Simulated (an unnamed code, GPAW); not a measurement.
# Accuracy in the optics of HfS2 (model structure)

Settings are changed, step by step, from a base run on HfS2 (model structure). The cell was made here by substitution or stacking, whether or not such a phase is known. The cell is first relaxed with the unnamed code.

Method: DFT, RPBE, plane-wave PAW (GPAW data sets), scalar-relativistic, RPA, optical limit, in GPAW 26.7.0.

This is a report of a sequence of runs, with most program output left out.

### Step 1. Set-up

The cell holds 3 atoms: 1 Hf and 2 S. Its edges and angles: a = 3.549 Å, b = 3.549 Å, c = 29.615 Å, α = 90.0°, β = 90.0°, γ = 60.0°. All Ti replaced by Hf in a single layer of TiS2. Vacuum lies along c. The height across the vacuum is the one that the program set for its solve, not the one typed.

### Step 2. Relaxation

The structure was built or cut out here, so it is relaxed before any spectrum is computed.

This step: DFT, RPBE, plane-wave PAW, default files, scalar-relativistic, relaxation (unnamed code).

The input, input.yaml:

```yaml
crystal:
  lattice:
    - [3.5494547569, 1.8e-09, 0.0]
    - [1.77486281, 3.0738397936, 0.0]
    - [0.0, 0.0, 18.80506101]
  atoms:
    - { symbol: Hf, position: [0.0, 0.0, 0.50008804] }
    - { symbol: S, position: [0.33278501, 0.33278501, 0.57730387] }
    - { symbol: S, position: [0.66604039, 0.66604039, 0.42269613] }
  periodic: [true, true, false]
kpoints:
  mp_grid: { grid: [7, 7, 1] }
scf:
  occupations: { method: fermi_dirac, width: 0.05 }
hamiltonian:
  xc: rpbe
output:
  forces: true
  stress: true
relax:
  f_tol: 0.02
  max_steps: 50
  cell: {}
```

Command:

```
dft run input.yaml --threads 1 --pin off --max-ram 4096MiB --backend cpu --events-out ev --progress --plain --runs-dir out
```

Wall time 57 s (1 thread of Arm Neoverse V1, shared host); peak memory 0.48 GiB.

With the open boundary the program solves in a cell lengthened to 29.6 Å along the normal; volumes below are of that cell.

Step by step:

| step | energy less that of the first step (eV) | largest force component (eV/Å) | volume (Å³) |
| --- | --- | --- | --- |
| 1 | 0.0000 | 0.7200 | 323.11 |
| 2 | -0.1329 | 0.3089 | 347.28 |
| 3 | -0.1366 | 0.1599 | 353.45 |
| 4 | -0.1416 | 0.0117 | 349.20 |
| 5* | -0.1426 | 0.0113 | 349.20 |

Relaxation steps marked * repeat the geometry before them on a plane-wave basis chosen anew for their cell, so energy and pressure can jump there.

Forces are held to the 2 operations that the run works with; a distortion that breaks them can't arise in this run.

| cell as run | before | after | change |
| --- | --- | --- | --- |
| a (Å) | 3.549 | 3.690 | +4.0 % |
| b (Å) | 3.549 | 3.690 | +4.0 % |

The relaxed structure:

```
Hf S
1.0
     3.68990   -0.00008    0.00000
     1.84502    3.19551    0.00000
     0.00000    0.00000   29.61482
Hf S
1 2
Direct
  0.99970 0.99970 0.31751
  0.33290 0.33290 0.36632
  0.66623 0.66623 0.26870
```

The relaxation ends with a largest force component of 0.011 eV/Å.

### Step 3. Ground state

First the ground state: is it a metal or has it a gap?

This step: DFT, RPBE, plane-wave PAW (GPAW data sets), scalar-relativistic, ground state (GPAW 26.7.0).

The cell differs from the one that the last finished run ended in (c 29.615 → 18.805 Å).

The input, gs.py:

```python
from ase import Atoms
from ase.dft.bandgap import bandgap
from gpaw import GPAW, PW, FermiDirac

atoms = Atoms(['Hf', 'S', 'S'],
              cell=[[3.689900151085, -0.000081285413, 0.000000000000],
                    [1.845020470776, 3.195506625561, 0.000000000000],
                    [0.000000000000, 0.000000000000, 18.805061010000]],
              scaled_positions=[[0.999700267300, 0.999700267300, 0.500000000000],
                                [0.333033600633, 0.333033600633, 0.576866898300],
                                [0.666366933967, 0.666366933967, 0.423133101700]],
              pbc=[True, True, False])
atoms.calc = GPAW(mode=PW(400), xc='RPBE', kpts={'size': (7, 7, 1), 'gamma': True},
                  occupations=FermiDirac(0.05), maxiter=150, txt='gs.txt')
print('energy (eV)', atoms.get_potential_energy())
print('Fermi level (eV)', atoms.calc.get_fermi_level())
print('valence electrons', atoms.calc.get_number_of_electrons())
print('gap (eV)', bandgap(atoms.calc, output=None)[0])
print('direct gap (eV)', bandgap(atoms.calc, direct=True, output=None)[0])
atoms.calc.write('gs.gpw')
```

Command:

```
OMP_NUM_THREADS=1 python gs.py
```

Numbers from this step:

* energy: -19.49 eV
* Fermi energy: -2.186 eV
* gap on the k-mesh: 1.491 eV
* direct gap on the mesh: 2.151 eV
* electrons: 24

There is a gap, 1.49 eV on this mesh (points off the mesh can give less), so no carriers' term is needed.

### Step 4. Bands for the response

At the fixed density, many empty bands are solved on the mesh of the response, since the spectrum sums over them.

This step: DFT, RPBE, plane-wave PAW (GPAW data sets), scalar-relativistic, bands at fixed density (GPAW 26.7.0).

The input, nscf.py:

```python
from ase.dft.bandgap import bandgap
from gpaw import GPAW, FermiDirac

calc = GPAW('gs.gpw').fixed_density(kpts={'size': (20, 20, 1), 'gamma': True}, nbands=55, convergence={'bands': 49},
                                    occupations=FermiDirac(0.001), txt='nscf.txt')
print('gap (eV)', bandgap(calc, output=None)[0])
print('direct gap (eV)', bandgap(calc, direct=True, output=None)[0])
print('top band over the Fermi level (eV)', min(calc.get_eigenvalues(kpt=k)[48] for k in range(len(calc.get_ibz_k_points()))) - calc.get_fermi_level())
calc.write('full.gpw', mode='all')
```

Command:

```
OMP_NUM_THREADS=1 python nscf.py
```

This step gave:

| Quantity | Value |
| --- | --- |
| gap on the k-mesh | 1.460 eV |

### Step 5. Dielectric function, RPA

Transitions between filled and empty bands, summed over the zone, give the optical response, so mesh, band count and broadening shape it.

The induced potential is part of this response.

This step: DFT, RPBE, plane-wave PAW (GPAW data sets), scalar-relativistic, RPA, optical limit (GPAW 26.7.0).

The input, df.py:

```python
from gpaw.response.df import DielectricFunction

df = DielectricFunction('full.gpw', frequencies={'type': 'nonlinear', 'domega0': 0.03, 'omega2': 8},
                        ecut=30,
                        eta=0.2,
                        nbands=49,
                        truncation='2D',
                        txt='df.txt')
for direction in ['x', 'y', 'z']:
    df.get_polarizability(xc='RPA', direction=direction, filename=f'df_{direction}.csv')
```

Command:

```
OMP_NUM_THREADS=1 python df.py
```

This step gave:

| Quantity | Value |
| --- | --- |
| static polarisability along x | 3.362 Å |
| strongest absorbance peak | 6.219 eV |
| peak absorbance | 13.12 % |

Values under the direct gap are tails of Lorentzian lines. Table of absorbance of the free sheet, E ∥ x or y by photon energy; read off at these points:

| photon energy (eV) | absorbance of the free sheet, E ∥ x or y (%) |
| --- | --- |
| 0.00 | 0 |
| 0.50 | 0.0175 |
| 1.00 | 0.0856 |
| 1.50 | 0.294 |
| 2.00 | 1.32 |
| 2.50 | 7.09 |
| 2.78 | 9.86 |
| 3.00 | 7.31 |
| 3.50 | 4.38 |
| 4.00 | 3.54 |
| 4.50 | 4.73 |
| 5.00 | 6.76 |
| 5.50 | 10.6 |
| 6.00 | 12.0 |
| 6.23 | 13.1 |
| 6.50 | 11.7 |
| 7.00 | 12.0 |
| 7.50 | 9.27 |
| 8.00 | 8.84 |
| 8.50 | 8.40 |
| 9.00 | 8.59 |
| 9.50 | 8.43 |
| 10.00 | 7.68 |
| 10.50 | 5.76 |
| 11.00 | 4.76 |
| 11.50 | 4.02 |
| 12.00 | 4.38 |
| 12.50 | 4.88 |
| 13.00 | 5.13 |
| 13.50 | 5.65 |
| 14.00 | 5.70 |
| 14.50 | 5.24 |
| 15.00 | 5.30 |
| 15.50 | 5.28 |
| 16.00 | 4.80 |
| 16.50 | 3.91 |
| 17.00 | 3.57 |

The most distinct maxima of the absorbance of the free sheet, E ∥ x or y lie at 2.78, 6.23 and 13.95 eV, the highest at 6.23 eV. 

### Step 6. Broadening, 0.02 eV

Only the lines' width or shape changes, not the transitions.

The input, df.py:

```python
from gpaw.response.df import DielectricFunction

df = DielectricFunction('full.gpw', frequencies={'type': 'nonlinear', 'domega0': 0.03, 'omega2': 8},
                        ecut=30,
                        eta=0.02,
                        nbands=49,
                        truncation='2D',
                        txt='df.txt')
for direction in ['x']:
    df.get_polarizability(xc='RPA', direction=direction, filename=f'df_{direction}.csv')
```

Command:

```
OMP_NUM_THREADS=1 python df.py
```

This step gave:

| Item | Value |
| --- | --- |
| static polarisability along x | 3.372 Å |

The sum runs over mesh points 0.10 Å⁻¹ apart with no interpolation, so peaks are partly noise of the mesh and static values carry its error.

The absorbance of the free sheet has structure finer than the step of the table below, so its rows give means over 0.5 eV, whole bins alone (the curve runs from 0 to 17.4 eV). Peaks (eV: height): base run 2.78: 9.86, 6.23: 13.1, 13.95: 5.72; broadening, 0.02 eV 2.66: 15.8, 2.86: 19.5, 5.37: 13.3, 5.87: 13.7, 6.18: 19.3, 6.76: 14.3, 7.27: 12.1.

The runs together. The absorbance of the free sheet by photon energy; means over each step:

| photon energy (eV) | base run (%) | broadening, 0.02 eV (%) |
| --- | --- | --- |
| 0.5 | 0.0194 | 0.00197 |
| 1.0 | 0.0907 | 0.00923 |
| 1.5 | 0.318 | 0.0333 |
| 2.0 | 1.54 | 0.652 |
| 2.5 | 6.93 | 8.80 |
| 3.0 | 7.63 | 8.14 |
| 3.5 | 4.54 | 4.13 |
| 4.0 | 3.58 | 2.87 |
| 4.5 | 4.56 | 4.30 |
| 5.0 | 6.95 | 6.49 |
| 5.5 | 10.5 | 11.5 |
| 6.0 | 12.1 | 13.5 |
| 6.5 | 12.1 | 12.1 |
| 7.0 | 11.8 | 12.9 |
| 7.5 | 9.52 | 8.89 |
| 8.0 | 8.90 | 9.12 |
| 8.5 | 8.54 | 8.21 |
| 9.0 | 8.64 | 9.12 |
| 9.5 | 8.36 | 8.72 |
| 10.0 | 7.66 | 7.93 |
| 10.5 | 5.91 | 5.27 |
| 11.0 | 4.79 | 4.40 |
| 11.5 | 4.11 | 3.50 |
| 12.0 | 4.44 | 4.08 |
| 12.5 | 4.89 | 4.97 |
| 13.0 | 5.17 | 5.07 |
| 13.5 | 5.64 | 5.76 |
| 14.0 | 5.64 | 5.79 |
| 14.5 | 5.28 | 5.16 |
| 15.0 | 5.31 | 5.37 |
| 15.5 | 5.25 | 5.38 |
| 16.0 | 4.72 | 4.85 |
| 16.5 | 3.93 | 3.65 |
| 17.0 | 3.63 | 3.29 |

The static polarisability goes from 3.36 to 3.37 Å.

### Step 7. Fewer bands

Against step 5, at the same geometry, the band count changes.

How many empty bands does the window need?

df.py, as its differences from that of step 6:

```diff
@@ -4,4 +4,4 @@
                         ecut=30,
-                        eta=0.02,
-                        nbands=49,
+                        eta=0.2,
+                        nbands=24,
                         truncation='2D',
```

Command:

```
OMP_NUM_THREADS=1 python df.py
```

Numbers from this step:

| Item | Value |
| --- | --- |
| static polarisability along x | 3.302 Å |

The runs together. Absorbance of the free sheet against photon energy; read off at these points:

| photon energy (eV) | base run (%) | fewer bands (%) |
| --- | --- | --- |
| 0.00 | 0 | 0 |
| 0.50 | 0.0175 | 0.0174 |
| 1.00 | 0.0856 | 0.0850 |
| 1.50 | 0.294 | 0.291 |
| 2.00 | 1.32 | 1.29 |
| 2.50 | 7.09 | 6.95 |
| 2.78 | 9.86 | 9.87 |
| 3.00 | 7.31 | 7.44 |
| 3.50 | 4.38 | 4.52 |
| 4.00 | 3.54 | 3.62 |
| 4.50 | 4.73 | 4.78 |
| 5.00 | 6.76 | 6.74 |
| 5.50 | 10.6 | 10.7 |
| 6.00 | 12.0 | - |
| 6.23 | 13.1 | - |
| 6.50 | 11.7 | - |
| 7.00 | 12.0 | - |
| 7.50 | 9.27 | - |
| 8.00 | 8.84 | - |
| 8.50 | 8.40 | - |
| 9.00 | 8.59 | - |
| 9.50 | 8.43 | - |
| 10.00 | 7.68 | - |
| 10.50 | 5.76 | - |
| 11.00 | 4.76 | - |
| 11.50 | 4.02 | - |
| 12.00 | 4.38 | - |
| 12.50 | 4.88 | - |
| 13.00 | 5.13 | - |
| 13.50 | 5.65 | - |
| 14.00 | 5.70 | - |
| 14.50 | 5.24 | - |
| 15.00 | 5.30 | - |
| 15.50 | 5.28 | - |
| 16.00 | 4.80 | - |
| 16.50 | 3.91 | - |
| 17.00 | 3.57 | - |

The static polarisability goes from 3.36 to 3.30 Å.

### Step 8. Scissors of 2 eV

The gap is opened by hand; the transitions move up and the static response falls.

df.py, as its differences from that of step 7:

```diff
@@ -5,4 +5,5 @@
                         eta=0.2,
-                        nbands=24,
+                        nbands=49,
                         truncation='2D',
+                        eshift=2,
                         txt='df.txt')
```

Command:

```
OMP_NUM_THREADS=1 python df.py
```

This step gave:

| Quantity | Value |
| --- | --- |
| static polarisability along x | 2.325 Å |
| strongest absorbance peak | 8.214 eV |
| peak absorbance | 16.68 % |

The runs together. Table of absorbance of the free sheet by photon energy; read off at these points:

| photon energy (eV) | base run (%) | scissors of 2 eV (%) |
| --- | --- | --- |
| 0.00 | 0 | 0 |
| 0.50 | 0.0175 | 0.00385 |
| 1.00 | 0.0856 | 0.0163 |
| 1.50 | 0.294 | 0.0404 |
| 2.00 | 1.32 | 0.0835 |
| 2.50 | 7.09 | 0.163 |
| 2.78 | 9.86 | 0.238 |
| 3.00 | 7.31 | 0.326 |
| 3.50 | 4.38 | 0.749 |
| 4.00 | 3.54 | 2.67 |
| 4.50 | 4.73 | 12.1 |
| 4.75 | 4.92 | 15.9 |
| 5.00 | 6.76 | 11.8 |
| 5.50 | 10.6 | 6.86 |
| 6.00 | 12.0 | 5.32 |
| 6.23 | 13.1 | 5.57 |
| 6.50 | 11.7 | 6.76 |
| 7.00 | 12.0 | 9.28 |
| 7.50 | 9.27 | 14.0 |
| 8.00 | 8.84 | 15.5 |
| 8.21 | 8.57 | 16.7 |
| 8.50 | 8.40 | 14.9 |
| 9.00 | 8.59 | 15.0 |
| 9.50 | 8.43 | 11.6 |
| 10.00 | 7.68 | 10.9 |
| 10.50 | 5.76 | 10.2 |
| 11.00 | 4.76 | 10.4 |
| 11.50 | 4.02 | 10.1 |
| 12.00 | 4.38 | 9.15 |
| 12.50 | 4.88 | 6.87 |
| 13.00 | 5.13 | 5.67 |
| 13.50 | 5.65 | 4.77 |
| 14.00 | 5.70 | 5.18 |
| 14.50 | 5.24 | 5.74 |
| 15.00 | 5.30 | 5.99 |
| 15.50 | 5.28 | 6.56 |
| 16.00 | 4.80 | 6.60 |
| 16.50 | 3.91 | 6.07 |
| 17.00 | 3.57 | 6.11 |

The static polarisability goes from 3.36 to 2.33 Å and the strongest peak goes from 6.22 to 8.21 eV.

### Step 9. Coarser mesh, 14×14×1

The spectrum is a sum over the zone, so the mesh is the first thing to converge.

This step: DFT, RPBE, plane-wave PAW (GPAW data sets), scalar-relativistic, bands at fixed density (GPAW 26.7.0).

nscf.py, as its differences from that of step 4:

```diff
@@ -3,3 +3,3 @@
 
-calc = GPAW('gs.gpw').fixed_density(kpts={'size': (20, 20, 1), 'gamma': True}, nbands=55, convergence={'bands': 49},
+calc = GPAW('gs.gpw').fixed_density(kpts={'size': (14, 14, 1), 'gamma': True}, nbands=55, convergence={'bands': 49},
                                     occupations=FermiDirac(0.001), txt='nscf.txt')
```

Command:

```
OMP_NUM_THREADS=1 python nscf.py
```

### Step 10. Dielectric function on the coarser mesh, 14×14×1

A change of the response mesh tests the sum over the zone.

This step: DFT, RPBE, plane-wave PAW (GPAW data sets), scalar-relativistic, RPA, optical limit (GPAW 26.7.0).

df.py, as its differences from that of step 8:

```diff
@@ -7,3 +7,2 @@
                         truncation='2D',
-                        eshift=2,
                         txt='df.txt')
```

Command:

```
OMP_NUM_THREADS=1 python df.py
```

This step gave:

```
static polarisability along x : 3.368 Å
```

The sum runs over mesh points 0.14 Å⁻¹ apart with no interpolation, so peaks are partly noise of the mesh and static values carry its error.

The runs together. Table of absorbance of the free sheet by photon energy; read off at these points:

| photon energy (eV) | base run (%) | dielectric function on the coarser mesh, 14×14×1 (%) |
| --- | --- | --- |
| 0.00 | 0 | 0 |
| 0.50 | 0.0175 | 0.0176 |
| 1.00 | 0.0856 | 0.0866 |
| 1.50 | 0.294 | 0.300 |
| 2.00 | 1.32 | 1.39 |
| 2.50 | 7.09 | 7.25 |
| 2.78 | 9.86 | 8.39 |
| 3.00 | 7.31 | 9.04 |
| 3.50 | 4.38 | 3.73 |
| 4.00 | 3.54 | 3.51 |
| 4.50 | 4.73 | 4.75 |
| 5.00 | 6.76 | 6.77 |
| 5.50 | 10.6 | 10.5 |
| 6.00 | 12.0 | 12.2 |
| 6.18 | 13.0 | 13.0 |
| 6.23 | 13.1 | 12.9 |
| 6.50 | 11.7 | 11.9 |
| 7.00 | 12.0 | 12.1 |
| 7.50 | 9.27 | 9.03 |
| 8.00 | 8.84 | 8.99 |
| 8.50 | 8.40 | 8.37 |
| 9.00 | 8.59 | 8.72 |
| 9.50 | 8.43 | 8.54 |
| 10.00 | 7.68 | 7.43 |
| 10.50 | 5.76 | 5.83 |
| 11.00 | 4.76 | 4.74 |
| 11.50 | 4.02 | 3.96 |
| 12.00 | 4.38 | 4.38 |
| 12.50 | 4.88 | 4.82 |
| 13.00 | 5.13 | 5.04 |
| 13.50 | 5.65 | 5.60 |
| 14.00 | 5.70 | 5.68 |
| 14.50 | 5.24 | 5.22 |
| 15.00 | 5.30 | 5.36 |
| 15.50 | 5.28 | 5.18 |
| 16.00 | 4.80 | 4.83 |
| 16.50 | 3.91 | 3.83 |
| 17.00 | 3.57 | 3.71 |

The static polarisability hardly moves (3.362 to 3.368 Å).

### Step 11. Result

Results by setting:

| no. | run | static polarisability along x (Å) |
| --- | --- | --- |
| 1 | dielectric function, RPA | 3.362 |
| 2 | broadening, 0.02 eV (k not converged) | 3.372 |
| 3 | fewer bands | 3.302 |
| 4 | scissors of 2 eV | 2.325 |
| 5 | dielectric function on the coarser mesh, 14×14×1 (k not converged) | 3.368 |

### Step 12. What came out

| Item | Value |
| --- | --- |
| static polarisability along x | 3.36 Å |
| strongest absorbance peak | 6.22 eV |
| peak absorbance | 13.1 % |

**Reading.** The static polarisability moves most in “scissors of 2 eV” (-31 %) and “fewer bands” (-2 %). It changes by under 1 % in “broadening, 0.02 eV” and “dielectric function on the coarser mesh, 14×14×1”. In the base run the highest peak of the absorbance is 13.1 % of normally incident light, at 6.22 eV (E ∥ x, up to 17 eV). Across the runs of step 11 the static polarisability along x runs from 2.33 Å (scissors of 2 eV) to 3.37 Å (broadening, 0.02 eV (k not converged)). Excitons and phonon-assisted transitions are missing; RPBE gaps are as a rule too small, which pulls the onset down and the polarisability up. Spin-orbit coupling is left out although heavy atoms are present. The sum runs over mesh points, so small or evenly spaced maxima can still be ripples of the mesh. The curves end at 17 eV, about where the summed bands run out. GPAW gives the polarisability directly, with the Coulomb interaction cut off across the sheet. In this version of GPAW the matrix elements of the optical limit are incomplete, which can lower ε − 1 by up to a tenth where first-row anions or d states rule, and shift it by more in d metals.

[Machine, clock and banner lines and Python warnings are left out of the logs.]

[Logs are printed without paths, hosts, clocks, repeated set-up lines and the standing remarks that a program may print on its own settings, such as how far it seeks lower states.]

[Hosts, paths, dates, database ids (printed as entryN), source tags and the programs' standing remarks are cut or masked in the printed files.]
